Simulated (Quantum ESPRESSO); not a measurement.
Consider CsFeO2 (Fd-3m).

```cif
data_structure
_symmetry_space_group_name_H-M 'P 1'
_symmetry_Int_Tables_number 1
_cell_length_a 6.0820
_cell_length_b 6.0820
_cell_length_c 6.0820
_cell_angle_alpha 60.000
_cell_angle_beta 60.000
_cell_angle_gamma 60.000
_cell_volume 159.08
loop_
_atom_site_label
_atom_site_type_symbol
_atom_site_fract_x
_atom_site_fract_y
_atom_site_fract_z
_atom_site_occupancy
Cs1 Cs 0.50000 0.50000 0.50000 1
Cs2 Cs 0.75000 0.75000 0.75000 1
Fe3 Fe 0.00000 0.00000 0.00000 1
Fe4 Fe 0.25000 0.25000 0.25000 1
O5 O 0.12500 0.12500 0.12500 1
O6 O 0.12500 0.12500 0.62500 1
O7 O 0.12500 0.62500 0.12500 1
O8 O 0.62500 0.12500 0.12500 1
```

Absorber: atom 3, with 4 O at 1.86 Å (tetrahedral, site symmetry -43m). Method: Quantum ESPRESSO XSpectra, LDA + U (Fe 5.3 eV), full core hole (charged cell), 8-atom cell with 6.1 Å between holes, 4×4×4 k points, dipole transitions, Lorentzian half width 0.62 eV up to 4 eV, rising linearly to 1.75 eV at 25 eV (not a setting of the program: the run's 0.4 eV curve was folded afterwards with a further Lorentzian).

Question: Predict the near-edge structure at the Fe K edge.

Main maxima up to 30 eV above the zero (height): 1.1 eV (0.35), 15.4 eV (2.20), 19.1 eV (1.66) and 28.6 eV (2.02). A K edge sees empty p states. The first eV above the zero hold little dipole weight, as the lowest empty bands are of d character; the main edge, of 4p character, rises through 0.6 near 9 eV above the zero. The total-energy difference plus the lowest empty eigenvalue puts the zero at 7122.05 eV. One term is added: -26.72 eV, since the hole is spin-paired here and a spin-polarised one costs that much less in the free atom (computed apart). The photon energy is then 7095.33 eV. The tabulated edge of the element is 7112 eV. The functional and the charged cell's background leave an error in such absolute values: in the free atom LDA prices this hole 16.1 eV below PBE (computed apart), and PBE is itself good to a few eV.

The Fe K spectrum (energy from the lowest empty level; intensity scaled to a mean of 1 over the first 20 eV; folded afterwards to Lorentzian half width 0.62 eV up to 4 eV, rising linearly to 1.75 eV at 25 eV; the points at xe0, where the cut of filled states can leave a spike, are interpolated):

```
E (eV)  intensity
  -2.0       0.07
  -1.0       0.09
   0.0       0.16
   1.0       0.34
   2.0       0.29
   3.0       0.20
   4.0       0.20
   5.0       0.26
   6.0       0.29
   7.0       0.39
   8.0       0.53
   9.0       0.68
  10.0       0.92
  11.0       1.17
  12.0       1.22
  13.0       1.43
  14.0       1.91
  15.0       2.18
  16.0       2.11
  17.0       1.75
  18.0       1.59
  19.0       1.66
  20.0       1.61
  21.0       1.51
  22.0       1.43
  23.0       1.47
  24.0       1.56
  25.0       1.67
  26.0       1.81
  27.0       1.92
  28.0       2.00
  29.0       2.01
  30.0       1.95
  31.0       1.88
  32.0       1.74
```

Quadrupole 1s→3d transitions, which feed the pre-edge, are not in the dipole spectrum. The spins start antiferromagnetically in a simple order, which needn't be the measured one; gap and edge can depend on it. The holes are only 6.1 Å apart, so the shape is probably not converged with cell size; no larger cell was run here. Lifetime broadening is put in by hand, and intensities beyond about 20 eV depend on it and on the partial waves. The structure is a computed Materials Project entry and may be a hypothetical form.

Measured cost of the runs behind these results (CsFeO2, 8 atoms, cutoff 52 Ry), all on 4 MPI ranks of Arm Neoverse V1, shared host:

| program | run | level | k-mesh | core hole | wall time |
| --- | --- | --- | --- | --- | --- |
| Quantum ESPRESSO's pw.x | SCF | LDA+U, spin-polarised | 6×6×6 | – | 4 min |
| Quantum ESPRESSO's pw.x | SCF | LDA+U, spin-polarised | 4×4×4 | FCH | 3.5 min |
| Quantum ESPRESSO's xspectra.x | absorption spectrum | LDA+U | 4×4×4 | FCH | 2.6 min |

Each time is that of one step. Some steps read the files of earlier runs, which need not all be listed here.

[Banner, clock and machine lines of the logs are left out without a mark of their own.]

[Logs are printed without paths, hosts, clocks, repeated set-up lines and the standing remarks that a program may print on its own settings, such as how far it seeks lower states.]

[Hosts, paths, dates, database ids (printed as entryN), source tags and the programs' standing remarks are cut or masked in the printed files.]

[Lists of maxima count a maximum above −3 eV only where it reaches 4 % of the highest in the window and stands out from its surroundings by 2 % of it (1.5 % where it reaches 55 %); shoulders and weaker maxima are passed over, and of the rest the first, up to two pre-edge ones and the few strongest are named.]

[This study's Quantum ESPRESSO runs used version 7.5.]
